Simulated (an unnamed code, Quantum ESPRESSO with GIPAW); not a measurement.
# From a field gradient to a quadrupolar line: 17O in Al2O3

A plane-wave PAW calculation (PBEsol, the unnamed code) gives this electric field gradient, in 10²¹ V/m² and Cartesian axes, at one O site of Al2O3 (atom 6; bound to Al4; site symmetry 2):

```
      0.7436        0.0000       -0.1283
      0.0000       -2.9818        0.0000
     -0.1283        0.0000        2.2382
```

17O has spin 5/2, Q = -0.02558 barn and |γ|/2π = 5.7742 MHz/T. The cell is the C2/c form of a database entry, atoms relaxed, static and at 0 K. 

**Task.** Find C_Q, η_Q and ν_Q, and the shift and width of the central transition under fast MAS at 9.4 T and 18.8 T.

1. The tensor is symmetric and traceless. Its eigenvalues, ordered by size, are V_xx = 0.7327, V_yy = 2.2491 and V_zz = -2.9818.

2. η_Q = (V_xx − V_yy)/V_zz = 0.509.

3. C_Q = eQV_zz/h. One unit of 10²¹ V/m² with one barn gives 24.18 MHz, so C_Q = 24.18 × −0.02558 × −2.9818 = 1.844 MHz. A spectrum shows its size, not its sign.

4. ν_Q = 3C_Q/[2I(2I−1)] = 0.277 MHz in size, and P_Q = |C_Q|√(1 + η²/3) = 1.922 MHz.

5. The resonances lie at ν0 = 54.28 and 108.56 MHz, so ν_Q/ν0 is 0.005 at most and second order holds. The centre of gravity moves by δ_Q = −(3/40)(P_Q/ν0)² F × 10⁶ ppm, with F = [I(I+1) − 3/4]/[I²(2I−1)²] = 0.08: -7.52 ppm at 9.4 T and -1.88 ppm at 18.8 T.

6. Summing the second-order term over orientations gives a full width of 17.5 ppm (0.95 kHz) and 4.37 ppm (0.47 kHz). In ppm both fall as 1/B²: (9.4/18.8)² = 0.250. The spinning rate must pass the static width for this shape to show cleanly.

Run time: 1.9 s on 4 threads of Arm Neoverse V1, shared host (unnamed code, SCF and fields at the nuclei, PBEsol, Al2O3, 10 atoms, k-mesh 4×4×4, cutoff 420 eV).

[Banner, clock, file and message-heading lines were taken out of the pw.x and gipaw.x logs.]

[Logs are printed without paths, hosts, clocks, repeated set-up lines and the standing remarks that a program may print on its own settings, such as how far it seeks lower states.]

[Hosts, paths, dates, database ids (printed as entryN), source tags and the programs' standing remarks are cut or masked in the printed files.]

[This study's Quantum ESPRESSO runs used a patched development version (8.0dev).]
